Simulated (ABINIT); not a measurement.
# TaNbAg2O6 (P4/mmm): changed settings of a GW run in ABINIT, part 2 of 2

A base run on TaNbAg2O6 (P4/mmm), then changed inputs.

ABINIT 10.8.3; LDA and many-body steps on it, plane waves. Known limits of the many-body steps: not at the basis limit; d shell near the gap, gap tends to lie low; no spin-orbit coupling; coarse k mesh.

So far. Step 3 (Base): The gap on the mesh goes from 1.35 eV to 2.32 eV, a correction of +0.97 eV. Step 4 (Broadening of the poles): Against G0W0 in ABINIT (2×2×1 mesh, 135 bands, screening to 114.3 eV, Godby-Needs plasmon pole), the gap moves by +0.000 eV.

## Step 5: A keyword of another program

Level of this step: G0W0 on LDA, plane waves, norm-conserving pseudopotentials (ABINIT).

run.abi

```
acell 3*1.0 Angstrom
rprim 
  4.008597000000 0.000000000000 0.000000000000
  0.000000000000 4.008597000000 0.000000000000
  0.000000000000 0.000000000000 8.022233000000
ntypat 4
znucl 73 41 47 8
natom 10
typat 1 2 3 3 4 4 4 4 4 4
xred 
  0.500000000000 0.500000000000 0.500000000000
  0.500000000000 0.500000000000 0.000000000000
  0.000000000000 0.000000000000 0.750000000000
  0.000000000000 0.000000000000 0.250000000000
  0.500000000000 0.000000000000 0.000000000000
  0.500000000000 0.000000000000 0.500000000000
  0.500000000000 0.500000000000 0.748523000000
  0.500000000000 0.500000000000 0.251477000000
  0.000000000000 0.500000000000 0.000000000000
  0.000000000000 0.500000000000 0.500000000000
pp_dirpath "pseudos"
pseudos "Ta.upf, Nb.upf, Ag.upf, O.upf"
ecut 39
ngkpt 2 2 1
nshiftk 1
shiftk 0 0 0
kptopt 1
chksymbreak 0
istwfk *1
occopt 1
irdwfk 1
optdriver 4
nband 135
gwcalctyp 0
ecutsigx 39
symsigma 1
nkptgw 2
kptgw 
  0.5000000000 0.0000000000 0.0000000000
  0.0000000000 0.0000000000 0.0000000000
bdgw 
  49 52
  49 52
ecuteps 4.2
irdscr 1
ppmodel 1
nomega 100
indata_prefix "in"
outdata_prefix "out"
tmpdata_prefix "tmp"
```

Started as:

```
$ OMP_NUM_THREADS=1 mpirun -n 4 abinit run.abi > log
```

Log:

```text
.Version 10.8.3 of ABINIT. v10.8.2 released Aug 2026.

 Symmetries : space group P4/m m m (#123); Bravais tP (primitive tetrag.)
================================================================================
 Values of the parameters that define the memory need of the present run
     intxc =       0    ionmov =       0      iscf =       7    lmnmax =       8
     lnmax =       8     mgfft =      90  mpssoang =       4    mqgrid =    4262
     natom =      10  nloc_mem =       1    nspden =       1   nspinor =       1
    nsppol =       1      nsym =      16    n1xccc =    2501    ntypat =       4
    occopt =       1   xclevel =       1
-    mband =         135        mffmem =           1         mkmem =           1
       mpw =       10142          nfft =      182250          nkpt =           3
================================================================================
  Rough estimation (10% accuracy) of disk space for files :
================================================================================

--------------------------------------------------------------------------------
------------- Echo of variables that govern the present computation ------------
--------------------------------------------------------------------------------
 -outvars: echo values of preprocessed input variables --------
            acell      1.8897261259E+00  1.8897261259E+00  1.8897261259E+00 Bohr

             bdgw          49      52      49      52
      chksymbreak           0
             ecut      3.90000000E+01 Hartree
          ecuteps      4.20000000E+00 Hartree
         ecutsigx      3.90000000E+01 Hartree
          ecutwfn      3.90000000E+01 Hartree
-          fftalg         312
           irdscr           1
           irdwfk           1

[...]
npwsigx       10119
           npwwfn       10119
             nsym          16
           ntypat           4
              occ      2.000000  2.000000  2.000000  2.000000  2.000000  2.000000
                       2.000000  2.000000  2.000000  2.000000  2.000000  2.000000
                       2.000000  2.000000  2.000000  2.000000  2.000000  2.000000
                       2.000000  2.000000  2.000000  2.000000  2.000000  2.000000
[...]
2.000000  2.000000  0.000000  0.000000  0.000000  0.000000
   [... 12 further rows ...]
                       0.000000  0.000000  0.000000  0.000000  0.000000  0.000000
[...]
optdriver           4
            rprim      4.0085970000E+00  0.0000000000E+00  0.0000000000E+00
[...]
spgroup         123

             xred      5.0000000000E-01  5.0000000000E-01  5.0000000000E-01
[...]
0.0000000000E+00  5.0000000000E-01  0.0000000000E+00
                       0.0000000000E+00  5.0000000000E-01  5.0000000000E-01
            znucl       73.00000   41.00000   47.00000    8.00000

================================================================================

 chkinp: Checking input parameters for consistency.

--- !ERROR
message: |
    Found token: `NOMEGA` in the input file.
    This name is not one of the registered input variable names (see
    Action: check your input file. Perhaps you mistyped the input variable,
    or specified "img", although this was not permitted for this input variable.

--- !ERROR
message: |
    Found token: `NOMEGA` in the input file.
    This name is not one of the registered input variable names (see
    Action: check your input file. Perhaps you mistyped the input variable,
    or specified "img", although this was not permitted for this input variable.

--- from the log ---
Found token: `NOMEGA` in the input file.
    This name is not one of the registered input variable names (see
    Action: check your input file. Perhaps you mistyped the input variable,
    or specified "img", although this was not permitted for this input variable.
```

It took 0.99 s on 4 MPI ranks of Arm Neoverse N1, shared host; peak memory 0.05 GiB.

The run stopped with an error after 0.99 s.

The program's words: Found token: `NOMEGA` in the input file. This name is not one of the registered input variable names (see Action: check your input file. Perhaps you mistyped the input variable, or specified "img", although this was not permitted for this input variable.

The fault put into this input: a keyword of another program.

## Step 6: The runs together

Times are wall times on 4 MPI ranks of Arm Neoverse N1, shared host, good to a factor of about two. A run's time includes the screening step that it read.

```
                    run   mesh  bands  screening cutoff (eV)  DFT gap (eV)  gap on the mesh (eV)  direct (eV)  ε∞ used   time
                   base  2×2×1    135                  114.3         1.353                 2.318        2.816    14.72  2 min
broadening of the poles  2×2×1    135                  114.3         1.353                 2.318        2.816    14.72  2 min
```

## Step 7: Summary of results

```
base                    : 2.318 eV
broadening of the poles : 2.318 eV
known limits            : not at the basis limit; d shell near the gap, gap tends to lie low; no spin-orbit coupling; coarse k mesh
```

Broadening of the poles: no change against base (keys changed: zcut). Bands and cutoff are finite, so the gap is not at the basis limit. The miss can reach some tenths of an eV and take either sign; the mesh is an error of its own. In the G0W0 runs levels were corrected at 2 k points alone, so a gap called «on the mesh» is the least over those, and an edge elsewhere would be missed. The 2×2×1 mesh is coarse for this cell, which bears on the long-range parts of exchange and screening. A d shell, filled or nearly so, lies near the gap. One-shot GW converges very slowly in bands there, not always from below, and on a semilocal start the gap tends to come out low; starts rich in exact exchange can overshoot instead. The many-body steps are scalar-relativistic: spin-orbit coupling is not in them.

[Paths, hosts, dates, memory and timing lines, banners, echoed tables and standing remarks are left out of the program output.]

[Logs are printed without paths, hosts, clocks, repeated set-up lines and the standing remarks that a program may print on its own settings, such as how far it seeks lower states.]

[Runs of the session that timed out or met a known fault of the program may be left out.]

[Hosts, paths, dates, database ids (printed as entryN), source tags and the programs' standing remarks are cut or masked in the printed files.]

[G0W0 gaps are taken among the corrected bands and points alone; a level outside them can change the order at an edge.]

[Where the unnamed code stands beside ABINIT at settings called matched, ABINIT's density can come from a denser mesh and the files from another edition; pairs whose starting gaps differed by over 0.03 eV were left out, so agreement reads better than it is.]
